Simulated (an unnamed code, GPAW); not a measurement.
# Energy-loss spectra of SiS2 (model structure) at finite momentum

What would EELS show for SiS2 (model structure) at finite q? The structure is a model built here, which may or may not match a known phase. The cell is first relaxed with the unnamed code.

Main program and level: GPAW 26.7.0; DFT, revPBE, plane-wave PAW (GPAW data sets), scalar-relativistic, RPA, finite momentum transfer.

## 1. Starting point

The cell holds 3 atoms: 2 S and 1 Si. Its edges and angles: a = 3.410 Å, b = 3.410 Å, c = 29.222 Å, α = 90.0°, β = 90.0°, γ = 120.0°. All Sn replaced by Si in a single layer of SnS2. Vacuum lies along c. The height across the vacuum is the one that the program set for its solve, not the one typed.

## 2. Relaxation

Spectra hang on bond lengths, so the cell is first brought to its minimum.

This step: DFT, revPBE, plane-wave PAW, default files, scalar-relativistic, relaxation (unnamed code).

Input file input.yaml:

```yaml
crystal:
  lattice:
    - [3.410427563, 0.0, 0.0]
    - [-1.7052137815, 2.9535169074, 0.0]
    - [0.0, 0.0, 18.92206428]
  atoms:
    - { symbol: S, position: [0.6666666667, 0.3333333333, 0.57163787] }
    - { symbol: S, position: [0.3333333333, 0.6666666667, 0.42836213] }
    - { symbol: Si, position: [0.0, 0.0, 0.5] }
  periodic: [true, true, false]
kpoints:
  mp_grid: { grid: [8, 8, 1] }
scf:
  occupations: { method: fermi_dirac, width: 0.05 }
hamiltonian:
  xc: revpbe
output:
  forces: true
  stress: true
relax:
  f_tol: 0.02
  max_steps: 50
  cell: {}
```

The run is started by

```console
> dft run input.yaml --threads 1 --pin off --max-ram 4096MiB --backend cpu --events-out ev --progress --plain --runs-dir out
```

Numbers of over 12 decimals in the logs are rounded to 6 here.

The program printed:

```text
[...]
F+E_penalty+E_count = -2448.79428094 eV   max|allowed force component| = 1.862e-4 eV/Å   (the final SCF, on the basis selected at the relaxed cell)
  cell:  # Å, volume = 279.0237 Å³
    - [3.320467, 0, 0]
    - [-1.660234, 2.875609, 0]
    - [0, 0, 29.222146]
  atoms:
    - { symbol: S, position: [0.666667, 0.333333, 0.369106] }
    - { symbol: S, position: [0.333333, 0.666667, 0.278418] }
    - { symbol: Si, position: [0, 0, 0.323762] }
[key lines of the parts left out:]
SCF converged after 6 iterations
Free energy (F): -2448.794281 eV
Fermi energy:    -5.692550 eV
P = ½ c Tr σ = -0.0024 N/m
```

It took 12 s on 1 thread of Arm Neoverse V2, shared host; peak memory 0.42 GiB.

With the open boundary the program solves in a cell lengthened to 29.2 Å along the normal; volumes below are of that cell.

Relaxation path:

```
step  energy less that of the first step (eV)  largest force component (eV/Å)  volume (Å³)
   1                                   0.0000                          0.6762       294.35
   2                                  -0.0755                          0.1278       286.18
   3                                  -0.0866                          0.0690       276.02
   4                                  -0.0892                          0.0216       279.20
   5                                  -0.0892                          0.0002       279.02
  6*                                  -0.0890                          0.0002       279.02
```

Relaxation steps marked * repeat the geometry before them on a plane-wave basis chosen anew for their cell, so energy and pressure can jump there.

The run keeps the 12 symmetry operations that it works with, so distortions that break them were not tested.

```
cell as run  before  after  change
      a (Å)   3.410  3.320  -2.6 %
      b (Å)   3.410  3.320  -2.6 %
```

The atoms that moved most (Å, along periodic axes as changes of fractional coordinates times the final cell, across vacuum about the mean position):

```
atom     dx     dy      dz  length
  S1  0.000  0.000  -0.030   0.030
  S2  0.000  0.000   0.030   0.030
```

The relaxed structure:

```xyz
3
Lattice="3.3205 0.0000 0.0000 -1.6602 2.8756 0.0000 0.0000 0.0000 29.2221" Properties=species:S:1:pos:R:3
S     1.6602    0.9585   10.7861
S     0.0000    1.9171    8.1360
Si    0.0000    0.0000    9.4610
```

The relaxation ends with a largest force component of 1.9e-4 eV/Å.

## 3. Ground state

First the ground state: is it a metal or has it a gap?

This step: DFT, revPBE, plane-wave PAW (GPAW data sets), scalar-relativistic, ground state (GPAW 26.7.0).

The cell differs from the one that the last finished run ended in (c 29.222 → 18.922 Å).

Input file gs.py:

```python
from ase import Atoms
from ase.dft.bandgap import bandgap
from gpaw import GPAW, PW, FermiDirac

atoms = Atoms(['S', 'S', 'Si'],
              cell=[[3.320467096608, 0.000000000000, 0.000000000000],
                    [-1.660233548304, 2.875608858093, 0.000000000000],
                    [0.000000000000, 0.000000000000, 18.922064280000]],
              scaled_positions=[[0.666666666667, 0.333333333333, 0.570026671000],
                                [0.333333333333, 0.666666666667, 0.429973329000],
                                [0.000000000000, 0.000000000000, 0.500000000000]],
              pbc=[True, True, False])
atoms.calc = GPAW(mode=PW(400), xc='revPBE', kpts={'size': (8, 8, 1), 'gamma': True},
                  occupations=FermiDirac(0.05), maxiter=150, txt='gs.txt')
print('energy (eV)', atoms.get_potential_energy())
print('Fermi level (eV)', atoms.calc.get_fermi_level())
print('valence electrons', atoms.calc.get_number_of_electrons())
print('gap (eV)', bandgap(atoms.calc, output=None)[0])
print('direct gap (eV)', bandgap(atoms.calc, direct=True, output=None)[0])
atoms.calc.write('gs.gpw')
```

The run is started by

```console
> OMP_NUM_THREADS=1 python gs.py
```

The program printed:

```text
__  _  _
 | _ |_)|_||  |
 |__||  | ||/\| - 26.7.0

Versions:
  Python: 3.12.14
  ASE:    3.29.0
  Numpy:  2.5.5
  Scipy:  1.18.1
  Libxc:  7.0.0

Input parameters:
  mode=PW(ecut=400.0),
  kpts=MonkhorstPack(size=(8, 8, 1), gamma=True),
  maxiter=150,
  occupations=Occupations(name='fermi-dirac', width=0.05, fixmagmom=False),
  xc=XC(name='revPBE')

Diagonalizing LCAO Hamiltonian
Converting LCAO to pw mode

[...]
|         10 |         2.289 |     0.000 |
|         11 |         2.289 |     0.000 |

Gap: 1.464 eV
Transition (v -> c):
  (s=0, k=1, n=7, [0.12, 0.00, 0.00]) -> (s=0, k=9, n=8, [0.50, 0.50, 0.00])
Direct/indirect transitions are different
Direct gap: 2.027 eV
Transition at: (s=0, k=9, n=7, [0.50, 0.50, 0.00])
vacuum-level: 3.540  # V

--- standard output ---
energy (eV) -14.382781
Fermi level (eV) -2.153563
valence electrons 16.0
gap (eV) 1.463764
direct gap (eV) 2.026864
[key lines of the parts left out:]
Converged in 11 steps
Free energy:     -14.382782
dipole moment: (-3.580336, -6.201324, -0.000009)  # |e|*Ang
```

This step gave:

* energy: -14.38 eV
* Fermi energy: -2.154 eV
* gap on the k-mesh: 1.464 eV
* direct gap on the mesh: 2.027 eV
* electrons: 16

There is a gap, 1.46 eV on this mesh (points off the mesh can give less).

## 4. Bands for the response

The response needs many more empty bands than the density does.

This step: DFT, revPBE, plane-wave PAW (GPAW data sets), scalar-relativistic, bands at fixed density (GPAW 26.7.0).

Input file nscf.py:

```python
from ase.dft.bandgap import bandgap
from gpaw import GPAW, FermiDirac

calc = GPAW('gs.gpw').fixed_density(kpts={'size': (24, 24, 1), 'gamma': True}, nbands=48, convergence={'bands': 42},
                                    occupations=FermiDirac(0.001), txt='nscf.txt')
print('gap (eV)', bandgap(calc, output=None)[0])
print('direct gap (eV)', bandgap(calc, direct=True, output=None)[0])
print('top band over the Fermi level (eV)', min(calc.get_eigenvalues(kpt=k)[41] for k in range(len(calc.get_ibz_k_points()))) - calc.get_fermi_level())
calc.write('full.gpw', mode='all')
```

The run is started by

```console
> OMP_NUM_THREADS=1 python nscf.py
```

The program printed:

```text
Diagonalizing LCAO Hamiltonian
Converting LCAO to pw mode
convergence criteria:
- Maximum integral of absolute [eigenst]ate change: 4e-08 eV^2 / valence electron
maximum number of iterations: 150

SCF iterations
|iter     |      energy | eigst |  dens |
|iter:   1||             | +3.55 |       |
|iter:   2||             | +2.20 |       |
|iter:   3||             | +1.20 |       |
[...]
|iter:  15||             | -6.76 |       |
|iter:  16||             | -7.17 |       |
|iter:  17||             | -7.59c|       |
SCF steps: 17
  __  _  _
 | _ |_)|_||  |
 |__||  | ||/\| - 26.7.0

Versions:
  Python: 3.12.14
  ASE:    3.29.0
  Numpy:  2.5.5
  Scipy:  1.18.1
  Libxc:  7.0.0

Input parameters:
  mode=PW(ecut=400.0),
  convergence={'bands': 42},
  gpts=array([16, 16, 90]),
  kpts=MonkhorstPack(size=(24, 24, 1), gamma=True),
  maxiter=150,
  nbands=48,
  occupations=Occupations(name='fermi-dirac', width=0.001, fixmagmom=False),
  parallel={},
  xc=XC(name='revPBE')

--- standard output ---
gap (eV) 1.463764
direct gap (eV) 2.026864
top band over the Fermi level (eV) 18.678501
```

## 5. Loss at finite momentum

The inverse dielectric function at finite momentum is what electrons and inelastic X-rays measure.

This step: DFT, revPBE, plane-wave PAW (GPAW data sets), scalar-relativistic, RPA, finite momentum transfer (GPAW 26.7.0).

Input file eels.py:

```python
import numpy as np
from gpaw.response.df import DielectricFunction

df = DielectricFunction('full.gpw', frequencies={'type': 'nonlinear', 'domega0': 0.03, 'omega2': 8},
                        ecut=80,
                        eta=0.1,
                        nbands=42,
                        truncation='2D',
                        txt='df.txt')
for i, q_c in enumerate([[0.0833333333, 0.0000000000, 0.0000000000], [0.2500000000, 0.0000000000, 0.0000000000], [0.5000000000, 0.0000000000, 0.0000000000]]):
    df.get_eels_spectrum(xc='RPA', q_c=np.array(q_c), filename=f'eels_{i}.csv')
```

The run is started by

```console
> OMP_NUM_THREADS=1 python eels.py
```

The program printed:

```text
Using integrator: PointIntegrator
NonLinearFrequencyDescriptor(from 0.000 to 39.119 eV, 432 points)
Nonperiodic BCs:  [False False  True]
Using integrator: PointIntegrator
NonLinearFrequencyDescriptor(from 0.000 to 39.119 eV, 432 points)
Nonperiodic BCs:  [False False  True]

Calculating chi0 body with:
    Ground state adapter containing:
    Number of spins: 1
    Number of kpoints: 576
    Number of irreducible kpoints: 61
    Number of completely occupied states: 8
    Number of partially occupied states: 8

    Linear response parametrization:
    q_c: [0.0833333333, 0.0, 0.0]
    Number of frequency points: 432
    Planewave cutoff: 80.0
    Number of bands: 42
    Number of planewaves: 311
    Broadening (eta): 0.1

Integrating chi0 body.

Symmetries of q_c:
    Direct symmetries (Uq -> q): 2
    Indirect symmetries (TUq -> q): 0
In total 2 allowed symmetries.

300 groups of equivalent kpoints. 47.916667% reduction.

Integral kind: spectral function
```

This step gave:

| Property | Result |
| --- | --- |
| centre of weight of the strongest loss peak in the window | 12.74 eV |

The momentum lies along (0.87, 0.50, 0.00); shown as far as the bands summed reach, 19 eV; for a sheet the height is as the program scales it. The loss function −Im 1/ε(q,E) by energy loss; read off at these points:

```
energy loss (eV)  q = 0.18 Å⁻¹  q = 0.55 Å⁻¹  q = 1.09 Å⁻¹
            0.00             0             0             0
            0.50        5.9e-4        2.2e-4        1.3e-4
            1.00       0.00124        4.6e-4        2.9e-4
            1.50       0.00211        7.9e-4        5.4e-4
            2.00       0.00431       0.00186       0.00170
            2.50        0.0203       0.00483       0.00513
            3.00        0.0267        0.0113       0.00689
            3.50        0.0277        0.0158       0.00857
            4.00        0.0435        0.0245        0.0144
            4.50        0.0698        0.0259        0.0130
            5.00        0.0892        0.0196        0.0221
            5.50         0.111        0.0185        0.0112
            6.00         0.129        0.0317        0.0171
            6.50         0.193        0.0477        0.0393
            7.00         0.256        0.0681        0.0547
            7.50         0.285        0.0710        0.0586
            8.00         0.286        0.0908        0.0751
            8.50         0.339         0.123         0.104
            8.77         0.374         0.148         0.113
            9.00         0.430         0.162        0.0961
            9.50         0.528         0.192         0.107
           10.00         0.737         0.217         0.109
           10.50          1.01         0.246        0.0845
           11.00          1.27         0.228        0.0841
           11.50          1.14         0.231        0.0949
           12.00          1.33         0.246         0.119
           12.50          1.15         0.267         0.114
           12.92          1.28         0.296         0.109
           13.00          1.24         0.303         0.112
           13.50          1.07         0.315         0.126
           14.00         0.996         0.337         0.130
           14.50         0.859         0.353         0.134
           15.00         0.862         0.432         0.135
           15.50         0.829         0.425         0.146
           16.00         0.878         0.469         0.161
           16.50         0.755         0.517         0.168
           17.00         0.591         0.593         0.154
           17.50         0.494         0.605         0.165
           18.00         0.405         0.610         0.179
           18.50         0.334         0.654         0.196
```

The most distinct maxima of the loss function −Im 1/ε(q,E) (q = 0.18 Å⁻¹) lie at 10.95 and 11.94 eV, the highest at 11.9 eV.

## 6. What came out

```yaml
centre_of_weight_of_the_strongest_loss_peak_in_the_window: 12.7 eV
```

**Reading.** At q = 0.18 Å⁻¹ the loss function has distinct maxima near 10.9 eV, 12.0 eV, 12.9 eV and 15.8 eV. Heights and fine structure depend on the k-mesh and the broadening typed. The window ends at 19 eV, and stronger loss can lie above it. Excitons are missing, and the revPBE gap sets the onset of loss too low as a rule.

[Machine, clock and banner lines and Python warnings are left out of the logs.]

[Logs are printed without paths, hosts, clocks, repeated set-up lines and the standing remarks that a program may print on its own settings, such as how far it seeks lower states.]

[Hosts, paths, dates, database ids (printed as entryN), source tags and the programs' standing remarks are cut or masked in the printed files.]
